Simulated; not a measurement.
# Charge state +2 of Ga_i (6-fold void) in GaN (P6_3mc)

One charge state (+2) of a self-interstitial in GaN (P6_3mc), run in a cell of 72 host atoms with 1 Ga put in.

Method: plane-wave PAW DFT, r2SCAN; relaxation and single points of a defect supercell at fixed charge in a uniform background.

In doubt: warnings of the run leave room for a lower electronic state, so energies may not be the lowest and differences between runs may mislead.

## 1. The structure

The cell holds 73 atoms: 37 Ga and 36 N. Its edges and angles: a = 9.550 Å, b = 9.550 Å, c = 10.368 Å, α = 90.0°, β = 90.0°, γ = 120.0°. It derives from GaN (space group P6_3mc). Nearest the centre at fractional (0.667, 0.667, 0.094): Ga73 at 0.00 Å, N68 at 2.08 Å, Ga70 at 2.08 Å, N60 at 2.08 Å, Ga62 at 2.08 Å, N36 at 2.08 Å, Ga38 at 2.08 Å, N71 at 2.45 Å. The cell carries charge +2.

As a file:

```xyz
73
Lattice="9.5498 0.0000 0.0000 -4.7749 8.2704 0.0000 0.0000 0.0000 10.3677" Properties=species:S:1:pos:R:3 pbc="T T T"
Ga    1.5916    0.9189    2.5873
Ga    0.0000    1.8379    5.1792
N     1.5916    0.9189    4.5405
N     0.0000    1.8379    1.9486
Ga    1.5916    0.9189    7.7711
Ga    0.0000    1.8379   10.3630
N     1.5916    0.9189    9.7243
N     0.0000    1.8379    7.1324
Ga    0.0000    3.6757    2.5873
Ga   -1.5916    4.5947    5.1792
N     0.0000    3.6757    4.5405
N    -1.5916    4.5947    1.9486
Ga    0.0000    3.6757    7.7711
Ga   -1.5916    4.5947   10.3630
N     0.0000    3.6757    9.7243
N    -1.5916    4.5947    7.1324
Ga   -1.5916    6.4325    2.5873
Ga   -3.1833    7.3515    5.1792
N    -1.5916    6.4325    4.5405
N    -3.1833    7.3515    1.9486
Ga   -1.5916    6.4325    7.7711
Ga   -3.1833    7.3515   10.3630
N    -1.5916    6.4325    9.7243
N    -3.1833    7.3515    7.1324
Ga    4.7749    0.9189    2.5873
Ga    3.1833    1.8379    5.1792
N     4.7749    0.9189    4.5405
N     3.1833    1.8379    1.9486
Ga    4.7749    0.9189    7.7711
Ga    3.1833    1.8379   10.3630
N     4.7749    0.9189    9.7243
N     3.1833    1.8379    7.1324
Ga    3.1833    3.6757    2.5873
Ga    1.5916    4.5947    5.1792
N     3.1833    3.6757    4.5405
N     1.5916    4.5947    1.9486
Ga    3.1833    3.6757    7.7711
Ga    1.5916    4.5947   10.3630
N     3.1833    3.6757    9.7243
N     1.5916    4.5947    7.1324
Ga    1.5916    6.4325    2.5873
Ga    0.0000    7.3515    5.1792
N     1.5916    6.4325    4.5405
N     0.0000    7.3515    1.9486
Ga    1.5916    6.4325    7.7711
Ga    0.0000    7.3515   10.3630
N     1.5916    6.4325    9.7243
N     0.0000    7.3515    7.1324
Ga    7.9582    0.9189    2.5873
Ga    6.3665    1.8379    5.1792
N     7.9582    0.9189    4.5405
N     6.3665    1.8379    1.9486
Ga    7.9582    0.9189    7.7711
Ga    6.3665    1.8379   10.3630
N     7.9582    0.9189    9.7243
N     6.3665    1.8379    7.1324
Ga    6.3665    3.6757    2.5873
Ga    4.7749    4.5947    5.1792
N     6.3665    3.6757    4.5405
N     4.7749    4.5947    1.9486
Ga    6.3665    3.6757    7.7711
Ga    4.7749    4.5947   10.3630
N     6.3665    3.6757    9.7243
N     4.7749    4.5947    7.1324
Ga    4.7749    6.4325    2.5873
Ga    3.1833    7.3515    5.1792
N     4.7749    6.4325    4.5405
N     3.1833    7.3515    1.9486
Ga    4.7749    6.4325    7.7711
Ga    3.1833    7.3515   10.3630
N     4.7749    6.4325    9.7243
N     3.1833    7.3515    7.1324
Ga    3.1833    5.5136    0.9720
```

Known beforehand: the electronic dielectric constant, (5.83, 5.83, 6.02), and the static one, (10.10, 10.10, 11.19), computed on the host (DFPT, PBEsol, on the r2SCAN cell), and a cell off the functional's own equilibrium shifts the ionic part.

The cell's shortest repeat is 9.5 Å.

Spin is on, and the cell's moment is fixed at 1 μB.

## 2. Geometry, r2SCAN

Random displacements of about 0.05 Å break the site symmetry at the start, so that the relaxation can reach a distorted minimum if there is one. Forces are taken at one point at (¼, ¼, ¼). The cell holds 2 electrons fewer than the neutral one, with a uniform background that keeps it neutral on the whole. The electron count is odd, so at least one spin is unpaired; this run locks the moment at 1 μB.

File qp2_M1.relax/input.yaml:

```yaml
crystal:
  lattice:
    - [9.54981763, 0.0, 0.0]
    - [-4.77490882, 8.27038467, 0.0]
    - [0.0, 0.0, 10.36766323]
  atoms:
    - { symbol: Ga, position: [0.22222222, 0.11111111, 0.24955312] }
    - { symbol: Ga, position: [0.11111111, 0.22222222, 0.49955312] }
    - { symbol: "N", position: [0.22222222, 0.11111111, 0.43794688] }
    - { symbol: "N", position: [0.11111111, 0.22222222, 0.18794688] }
    - { symbol: Ga, position: [0.22222222, 0.11111111, 0.74955312] }
    - { symbol: Ga, position: [0.11111111, 0.22222222, 0.99955312] }
    - { symbol: "N", position: [0.22222222, 0.11111111, 0.93794688] }
    - { symbol: "N", position: [0.11111111, 0.22222222, 0.68794688] }
    - { symbol: Ga, position: [0.22222222, 0.44444444, 0.24955312] }
    - { symbol: Ga, position: [0.11111111, 0.55555556, 0.49955312] }
    - { symbol: "N", position: [0.22222222, 0.44444444, 0.43794688] }
    - { symbol: "N", position: [0.11111111, 0.55555556, 0.18794688] }
    - { symbol: Ga, position: [0.22222222, 0.44444444, 0.74955312] }
    - { symbol: Ga, position: [0.11111111, 0.55555556, 0.99955312] }
    - { symbol: "N", position: [0.22222222, 0.44444444, 0.93794688] }
    - { symbol: "N", position: [0.11111111, 0.55555556, 0.68794688] }
    - { symbol: Ga, position: [0.22222222, 0.77777778, 0.24955312] }
    - { symbol: Ga, position: [0.11111111, 0.88888889, 0.49955312] }
    - { symbol: "N", position: [0.22222222, 0.77777778, 0.43794688] }
    - { symbol: "N", position: [0.11111111, 0.88888889, 0.18794688] }
    - { symbol: Ga, position: [0.22222222, 0.77777778, 0.74955312] }
    - { symbol: Ga, position: [0.11111111, 0.88888889, 0.99955312] }
    - { symbol: "N", position: [0.22222222, 0.77777778, 0.93794688] }
    - { symbol: "N", position: [0.11111111, 0.88888889, 0.68794688] }
    - { symbol: Ga, position: [0.55555556, 0.11111111, 0.24955312] }
    - { symbol: Ga, position: [0.44444444, 0.22222222, 0.49955312] }
    - { symbol: "N", position: [0.55555556, 0.11111111, 0.43794688] }
    - { symbol: "N", position: [0.44444444, 0.22222222, 0.18794688] }
    - { symbol: Ga, position: [0.55555556, 0.11111111, 0.74955312] }
    - { symbol: Ga, position: [0.44444444, 0.22222222, 0.99955312] }
    - { symbol: "N", position: [0.55555556, 0.11111111, 0.93794688] }
    - { symbol: "N", position: [0.44444444, 0.22222222, 0.68794688] }
    - { symbol: Ga, position: [0.55555556, 0.44444444, 0.24955312] }
    - { symbol: Ga, position: [0.44444444, 0.55555556, 0.49955312] }
    - { symbol: "N", position: [0.55555556, 0.44444444, 0.43794688] }
    - { symbol: "N", position: [0.44444444, 0.55555556, 0.18794688] }
    - { symbol: Ga, position: [0.55555556, 0.44444444, 0.74955312] }
    - { symbol: Ga, position: [0.44444444, 0.55555556, 0.99955312] }
    - { symbol: "N", position: [0.55555556, 0.44444444, 0.93794688] }
    - { symbol: "N", position: [0.44444444, 0.55555556, 0.68794688] }
    - { symbol: Ga, position: [0.55555556, 0.77777778, 0.24955312] }
    - { symbol: Ga, position: [0.44444444, 0.88888889, 0.49955312] }
    - { symbol: "N", position: [0.55555556, 0.77777778, 0.43794688] }
    - { symbol: "N", position: [0.44444444, 0.88888889, 0.18794688] }
    - { symbol: Ga, position: [0.55555556, 0.77777778, 0.74955312] }
    - { symbol: Ga, position: [0.44444444, 0.88888889, 0.99955312] }
    - { symbol: "N", position: [0.55555556, 0.77777778, 0.93794688] }
    - { symbol: "N", position: [0.44444444, 0.88888889, 0.68794688] }
    - { symbol: Ga, position: [0.88888889, 0.11111111, 0.24955312] }
    - { symbol: Ga, position: [0.77777778, 0.22222222, 0.49955312] }
    - { symbol: "N", position: [0.88888889, 0.11111111, 0.43794688] }
    - { symbol: "N", position: [0.77777778, 0.22222222, 0.18794688] }
    - { symbol: Ga, position: [0.88888889, 0.11111111, 0.74955312] }
    - { symbol: Ga, position: [0.77777778, 0.22222222, 0.99955312] }
    - { symbol: "N", position: [0.88888889, 0.11111111, 0.93794688] }
    - { symbol: "N", position: [0.77777778, 0.22222222, 0.68794688] }
    - { symbol: Ga, position: [0.88888889, 0.44444444, 0.24955312] }
    - { symbol: Ga, position: [0.77777778, 0.55555556, 0.49955312] }
    - { symbol: "N", position: [0.88888889, 0.44444444, 0.43794688] }
    - { symbol: "N", position: [0.77777778, 0.55555556, 0.18794688] }
    - { symbol: Ga, position: [0.88888889, 0.44444444, 0.74955312] }
    - { symbol: Ga, position: [0.77777778, 0.55555556, 0.99955312] }
    - { symbol: "N", position: [0.88888889, 0.44444444, 0.93794688] }
    - { symbol: "N", position: [0.77777778, 0.55555556, 0.68794688] }
    - { symbol: Ga, position: [0.88888889, 0.77777778, 0.24955312] }
    - { symbol: Ga, position: [0.77777778, 0.88888889, 0.49955312] }
    - { symbol: "N", position: [0.88888889, 0.77777778, 0.43794688] }
    - { symbol: "N", position: [0.77777778, 0.88888889, 0.18794688] }
    - { symbol: Ga, position: [0.88888889, 0.77777778, 0.74955312] }
    - { symbol: Ga, position: [0.77777778, 0.88888889, 0.99955312] }
    - { symbol: "N", position: [0.88888889, 0.77777778, 0.93794688] }
    - { symbol: "N", position: [0.77777778, 0.88888889, 0.68794688] }
    - { symbol: Ga, position: [0.666667, 0.666667, 0.09375] }
  host:
    repeats: [3, 3, 2]
    atoms:
      - { symbol: Ga, position: [0.66666667, 0.33333333, 0.49910624] }
      - { symbol: Ga, position: [0.33333333, 0.66666667, 0.99910624] }
      - { symbol: "N", position: [0.66666667, 0.33333333, 0.87589376] }
      - { symbol: "N", position: [0.33333333, 0.66666667, 0.37589376] }
total_charge: 2
basis:
  ecutwfc: 500
  xc_grid: 2
hamiltonian:
  xc: r2scan
  pseudopotentials: { kind: paw, paw: { folder: soft_1 } }
kpoints:
  mp_grid: { grid: [1, 1, 1], shift: [0.25, 0.25, 0.25] }
magnetization:
  spin_polarized: true
  initial_magnetization: 1
  spin_locking: { lock_magnetization: hard }
scf:
  occupations: { method: fixed }
  max_iter: 100
output:
  forces: true
  charged_corrections:
    epsilon: [5.83, 5.83, 6.02]
    static_epsilon: [10.1, 10.1, 11.19]
    defect_position: [0.666667, 0.666667, 0.09375]
relax:
  f_tol: 0.02
  max_steps: 80
  random_displacement: { amplitude: 0.05, seed: 8973 }
checkpoint:
  write: "../qp2_M1.relax.run"
  compress: false
  write_wavefunctions: true
  write_every: 100000
```

Launch:

```console
$ dft run input.yaml --threads 8 --pin off --max-ram 15073MiB --backend cpu --events-out ev --progress --plain --runs-dir out
```

Numbers of over 12 decimals in the logs are rounded to 6 here.

Output:

```text
[... repeated set-up lines and file paths are left out, and long positions are rounded to six places ...]
Warning: This run holds its total moment fixed (magnetization.spin_locking.lock_magnetization: hard) and mixes its density by anderson or broyden (scf.mixing.algorithm, typed or taken by auto). [...]
Engine: dft, aarch64-unknown-linux-gnu
Pseudopotentials: kind: paw
Pseudopotential: Ga, paw, valence charge 13, recommended cutoff 500 eV (meta_gga), soft_1/Ga.paw
Pseudopotential: N, paw, valence charge 5, recommended cutoff 500 eV (meta_gga), soft_1/N.paw
Functional definition: r2SCAN
  parameter k0 = 0.174
  parameter k1 = 0.065
  parameter a1 = 4.9479
  exchange = r2scan_x(k0 = k0, k1 = k1, a1 = a1)
  correlation = r2scan_c
Crystal: 73 atoms, lattice volume = 818.845 Å³
Basis set: ecut = 500 eV, 20899 PW (Γ), exchange–correlation on 144×144×160 points (8 copies of the dense FFT grid, shifted against one another)
Bands: 403, of which v1, the nominal top of the filled ones, is band 330 counted from 1 (329 counted from 0)
Symmetry: 1 space group operations
k-points: 1
Non-local potential: Ga, projectors of the file, l = 0: 2, l = 1: 2, l = 2: 3, l = 3: 1
Non-local potential: N, projectors of the file, l = 0: 2, l = 1: 2, l = 2: 1
PAW form: soft (Blöchl's): semilocal exchange-correlation on the pseudo side does not see the compensation charge
PAW frozen core: Ga, regenerated for the run's functional (the file was generated under x = pbe(κ = 0.804, μ = 0.219515), c = pbe(β = 0.066725))
PAW frozen core: N, regenerated for the run's functional (the file was generated under x = pbe(κ = 0.804, μ = 0.219515), c = pbe(β = 0.066725))
PAW one-centre angular grid: Ga, 590 points (default); XC on 160 Gauss nodes
PAW one-centre angular grid: N, 302 points (default); XC on 160 Gauss nodes
Initial density: superposition of atomic densities (chi_scale 0.1, normalization cell, long waves kept (reshape's long-wave potential 0.21 eV rms))
Starting moments: Σ|m| = 1 μB on 73 of 73 sites
Initial wavefunctions: pseudopotential atomic-orbital guess
Functional: x = r2scan, c = r2scan; τ floored in thin density (d = 2e-4 eV/Å³)
SCF iter   1: F=—  HF=-154173.509706 eV  |F-HF|=—  |Δ(HF+E_count)|=         —  Δρ=6.24e-2 (↑6.10e-2 ↓6.24e-2)  dr2=9.34e1  dr2_τ=2.48e0  dr2_m=1.23e-1  M=1.000 μB ∫|m|=1.114 μB  β_m=1.20  ethr=3.10e-3  ⟨swp⟩=5.0  Hψ=2151  notcnv=0  defer=142
preconditioner: auto → Resta (q_TF=auto, 2.631 Å⁻¹)  ε∞=4.4  [insulator: Δε(μ)=1.710 eV  Ē_g=18.136 eV  n_scr=236 (ndim 8)  ℏωp=33.3 eV  f_vac=0.000  ε∞_Penn≈4.4]
spin=Collinear: Resta preconditioning applied to the charge; magnetization (m = ρ↑ − ρ↓) channel mixes plain (no charge-response kernel on spin).
SCF iter   2: F=—  HF=-154156.904977 eV  |F-HF|=—  |Δ(HF+E_count)|=    1.66e1  Δρ=3.95e-2 (↑3.95e-2 ↓3.91e-2)  dr2=3.46e1  dr2_τ=1.27e-1  dr2_m=1.80e-3  M=1.000 μB ∫|m|=1.268 μB  β_m=1.20  ethr=3.10e-3  ⟨swp⟩=2.0  Hψ=1517  notcnv=0  defer=138  κ⁻¹=1.0e0(r=1)
SCF iter   3: F=—  HF=-154153.244268 eV  |F-HF|=—  |Δ(HF+E_count)|=    3.66e0  Δρ=1.72e-2 (↑1.68e-2 ↓1.72e-2)  dr2=5.49e0  dr2_τ=3.02e-2  dr2_m=2.66e-3  M=1.000 μB ∫|m|=1.278 μB  β_m=1.20  ethr=3.10e-3  ⟨swp⟩=2.0  Hψ=1318  notcnv=0  defer=142  κ⁻¹=7.6e-2(r=2)
SCF iter   4: F=—  HF=-154152.900705 eV  |F-HF|=—  |Δ(HF+E_count)|=   3.44e-1  Δρ=9.06e-3 (↑9.06e-3 ↓8.93e-3)  dr2=1.63e0  dr2_τ=1.48e-2  dr2_m=6.93e-4  M=1.000 μB ∫|m|=1.251 μB  β_m=1.20  ethr=8.33e-4  ⟨swp⟩=2.0  Hψ=885  notcnv=0  defer=142  κ⁻¹=1.1e-2(r=3)
SCF iter   5: F=—  HF=-154152.778447 eV  |F-HF|=—  |Δ(HF+E_count)|=   1.22e-1  Δρ=2.71e-3 (↑2.71e-3 ↓2.45e-3)  dr2=1.11e-1  dr2_τ=6.36e-4  dr2_m=1.01e-3  M=1.000 μB ∫|m|=1.234 μB  β_m=1.20  ethr=2.47e-4  ⟨swp⟩=3.5  Hψ=1333  notcnv=0  defer=143  κ⁻¹=3.8e-4(r=4)
SCF iter   6: F=—  HF=-154152.824057 eV  |F-HF|=—  |Δ(HF+E_count)|=   4.56e-2  Δρ=1.97e-3 (↑1.78e-3 ↓1.97e-3)  dr2=5.61e-2  dr2_τ=2.62e-4  dr2_m=2.93e-4  M=1.000 μB ∫|m|=1.245 μB  β_m=1.20  ethr=1.69e-5  ⟨swp⟩=2.0  Hψ=778  notcnv=0  defer=143  κ⁻¹=3.5e-4(r=5)
SCF iter   7: F=—  HF=-154152.855489 eV  |F-HF|=—  |Δ(HF+E_count)|=   3.14e-2  Δρ=5.08e-4 (↑5.08e-4 ↓4.95e-4)  dr2=5.90e-3  dr2_τ=3.51e-5  dr2_m=1.04e-4  M=1.000 μB ∫|m|=1.252 μB  β_m=1.20  ethr=8.51e-6  ⟨swp⟩=3.0  Hψ=1330  notcnv=0  defer=143  κ⁻¹=4.8e-5(r=6)
SCF iter   8: F=—  HF=-154152.855900 eV  |F-HF|=—  |Δ(HF+E_count)|=   4.11e-4  Δρ=1.90e-4 (↑1.90e-4 ↓1.85e-4)  dr2=7.86e-4  dr2_τ=6.80e-6  dr2_m=1.58e-5  M=1.000 μB ∫|m|=1.243 μB  β_m=1.20  ethr=8.95e-7  ⟨swp⟩=2.0  Hψ=1400  notcnv=0  defer=143  κ⁻¹=1.5e-5(r=7)
SCF iter   9: F=—  HF=-154152.856272 eV  |F-HF|=—  |Δ(HF+E_count)|=   3.72e-4  Δρ=1.03e-4 (↑1.01e-4 ↓1.03e-4)  dr2=1.80e-4  dr2_τ=1.83e-6  dr2_m=1.70e-6  M=1.000 μB ∫|m|=1.244 μB  β_m=1.20  ethr=1.19e-7  ⟨swp⟩=2.0  Hψ=1326  notcnv=0  defer=143  κ⁻¹=2.6e-6(r=8)
SCF iter  10: F=—  HF=-154152.856674 eV  |F-HF|=—  |Δ(HF+E_count)|=   4.02e-4  Δρ=5.74e-5 (↑5.61e-5 ↓5.74e-5)  dr2=4.18e-5  dr2_τ=4.36e-7  dr2_m=3.86e-7  M=1.000 μB ∫|m|=1.245 μB  β_m=1.20  ethr=2.74e-8  ⟨swp⟩=2.0  Hψ=1325  notcnv=0  defer=143  κ⁻¹=1.4e-6(r=8)
[...]
relax step   6: F+E_penalty+E_count = -154158.01509325 eV  Δ(F+E_penalty+E_count) = -6.202e-4 eV  max|allowed force component| = 9.558e-3 eV/Å  Δτ_max = 0.0062 Å  (9 SCF iters, accepted)
NSCF: frozen V_eff on 1 k-points
the band table was solved once a step of the walk had ended and its energy, with any forces and stress, was formed, with the checks that follow a solve (3046 applications of the Hamiltonian). They found nothing against the state; [...]
iter 1 solved again at ethr=1.39e-12 eV; its pass at ethr=3.10e-3 eV (dr2=9.16e-9 eV) is discarded
SCF iter   1: F=—  HF=-154158.015093 eV  |F-HF|=—  |Δ(HF+E_count)|=         —  Δρ=7.07e-7 (↑6.95e-7 ↓7.07e-7)  dr2=9.13e-9  dr2_τ=7.47e-11  dr2_m=1.27e-10  M=1.000 μB ∫|m|=1.236 μB  β_m=1.20  ethr=1.39e-12  ⟨swp⟩=2.0  Hψ=2891  notcnv=0
SCF iter   2: F=-154158.015093 eV  HF=-154158.015093 eV  |F-HF|=2.10e-8  |Δ(HF+E_count)|=   2.09e-8  Δρ=5.63e-7 (↑5.63e-7 ↓5.59e-7)  dr2=6.13e-9  dr2_τ=3.67e-11  dr2_m=7.15e-12  M=1.000 μB ∫|m|=1.236 μB  ethr=1.39e-12  ⟨swp⟩=2.5  Hψ=1474  notcnv=0
SCF 7 converged in 2 iterations: F = -154158.015093 eV  dr2 = 6.13e-9
NSCF: frozen V_eff on 1 k-points
the band table was solved once a step of the walk had ended and its energy, with any forces and stress, was formed, with the checks that follow a solve (2242 applications of the Hamiltonian). They found nothing against the state; [...]
SCF converged after 2 iterations
Stability not checked: this state was not tested for a lower state beside it, because the mixer in use, unlike msr1, does not test its closes by its own steps (another_mixer; see scf.mixing.algorithm and scf.lower_state_search)
Magnetization: 1.0000 μB (330.0000 up, 329.0000 down)
Absolute magnetization: 1.2045 μB (∫|ρ↑−ρ↓|, with the PAW one-centre terms)
Spin contamination: 0.0040 ħ² per cell (⟨S²⟩ above its minimum at these occupations)
Per-site moments (μB) at R_I (Å): [(-8.542785724296404e-5, 0.798881), (0.000172272, 0.801093), (0.000418139, 0.800417), [... 70 left out ...]
Free energy (F): -154158.015093 eV
Harris-Foulkes:  -154158.015093 eV  (|F-HF|=2.10e-8)
Internal energy: -154158.015093 eV  (E = F + TS)
E sigma→0 (E₀):  -154158.015093 eV
Fermi energy:    11.644380 (↑ 11.644380, ↓ 9.425516) eV
--- Per-component energies (eV) ---
  E_band       = -420.611000
  E_kinetic    = 8759.777992
  E_local      = -51901.215426  (includes V_loc(G=0)·N_el)
  E_nonlocal   = -2001.684611
  E_hartree    = 33110.513159
  E_xc         = -4217.338507
  E_vxc        = -5082.629605  (∫ρ·V_xc dr)
  E_paw        = -79094.174565  (= ΣΔE_a)
  E_vpaw       = -16692.528400  (= ΣTr[D̂ρ^β])
  E_aug_tail   = 0.001048  (compensation charges beyond the density's cutoff)
  E_vtau       = 276.642073  (kinetic-family band-sum trace: ∫τ·v_τ [+ j·A + Jᵃ·Aᵃ] dr)
  E_ewald      = -58788.666433
  E_core_change = -25.227750  (= ΣΔE_core)
  E_smearing   = -0.000000  (= −TS)
  E_closure    = 0.000000  (closes the sum)
  E_deformation_potential = 36.924281  (in the stress; not in F)
  Σ components = -154158.015093   (vs F -154158.015093, Δ=0.00e0)
--- Forces (eV/Å), atoms counted from 1 ---
  atom   1  Ga    -0.00266406     0.00470325    -0.00049229
  atom   2  Ga     0.00082594    -0.00166155    -0.00302694
  [... 33 atoms left out ...]
  atom  36  N      0.00534939    -0.00233157    -0.00331460
  [... 1 atom left out ...]
  atom  38  Ga     0.00879826    -0.00129840    -0.00146751
  [... 2 atoms left out ...]
  atom  41  Ga     0.00340243     0.00039639     0.00779349
  [... 18 atoms left out ...]
  atom  60  N      0.00640858    -0.00645216     0.00736575
  [... 1 atom left out ...]
  atom  62  Ga    -0.00251235    -0.00348140     0.00494272
  [... 2 atoms left out ...]
  atom  65  Ga    -0.00958339     0.00400361     0.00199235
  [... 2 atoms left out ...]
  atom  68  N      0.00172435     0.00126459    -0.00599888
  [... 1 atom left out ...]
  atom  70  Ga     0.00123075    -0.00539929    -0.00832759
  atom  71  N     -0.00581597     0.00216587    -0.00169472
  [... 1 atom left out ...]
  atom  73  Ga    -0.00242479     0.00156894     0.00436343
  max |Σ_I F_I| component: 5.14e-3 eV/Å
--- Charged-cell corrections in eV (Makov–Payne, q = +2.000 e, ε = [10.100, 10.100, 11.190]) ---
  F (periodic)     = -154158.015093  (uncorrected; the corrections below are reported, never added to it)
  E_corr1          = +0.839508  (monopole, q²α_M/2ε̄L, of the cell on which ε is isotropic)
  F Makov-Payne    = -154157.175585  (F + E_corr1; no measured alignment; for a localised charge, not one spread in a band: unchecked)
  no potential alignment in this run, which stands beside a crystal: run the host's input off dft write-host-input, and read the two finished runs by dft place-levels (neither reads a slab, a wire or a sheet, whose cell leaves a vacuum)
--- Band table (eV) ---
  k-point 0 ↑: bands = ["-7.1662", "-6.8706", "-6.7853", "-6.7178", [... 395 left out ...] "18.9134", "18.9659", "19.0767", "19.1407"]
  k-point 0 ↓: bands = ["-7.0884", "-6.8396", "-6.7597", "-6.6836", [... 395 left out ...] "18.9277", "18.9954", "19.1226", "19.1737"]
--- Relaxed structure (6 steps of the walk, 6 accepted, 0 SCFs on fresh bases) ---
  F+E_penalty+E_count = -154158.01509325 eV   max|allowed force component| = 9.558e-3 eV/Å
  atoms:
    - { symbol: Ga, position: [0.222488, 0.110930, 0.250311] }
    - { symbol: Ga, position: [0.111396, 0.222159, 0.499130] }
    [... 33 atoms left out ...]
    - { symbol: N, position: [0.448054, 0.557144, 0.194131] }
    [... 1 atom left out ...]
    - { symbol: Ga, position: [0.435608, 0.551406, 0.979502] }
    [... 2 atoms left out ...]
    - { symbol: Ga, position: [0.545526, 0.787865, 0.265779] }
    [... 18 atoms left out ...]
    - { symbol: N, position: [0.776132, 0.557186, 0.193717] }
    [... 1 atom left out ...]
    - { symbol: Ga, position: [0.781933, 0.551535, 0.979127] }
    [... 2 atoms left out ...]
    - { symbol: Ga, position: [0.910020, 0.787807, 0.265700] }
    [... 2 atoms left out ...]
    - { symbol: N, position: [0.776376, 0.885347, 0.194434] }
    [... 1 atom left out ...]
    - { symbol: Ga, position: [0.782174, 0.897899, 0.979451] }
    - { symbol: N, position: [0.894957, 0.781097, 0.931770] }
    [... 1 atom left out ...]
    - { symbol: Ga, position: [0.666847, 0.666853, 0.121791] }
```

It took 4.7 min on 8 threads of Arm Neoverse V1, shared host; peak memory 5.1 GiB; 36 min of CPU time.

[end of part 1 of 2]

[Logs are printed without paths, hosts, clocks, repeated set-up lines and the standing remarks that a program may print on its own settings, such as how far it seeks lower states.]

[Hosts, paths, dates, database ids (printed as entryN), source tags and the programs' standing remarks are cut or masked in the printed files.]

[A defect's name tells the site on which it was built; relaxed atoms can leave that site.]

[For some hosts the program warned that the k-mesh of the response run may be too coarse for force constants and the static dielectric constant; such warnings are not shown here.]
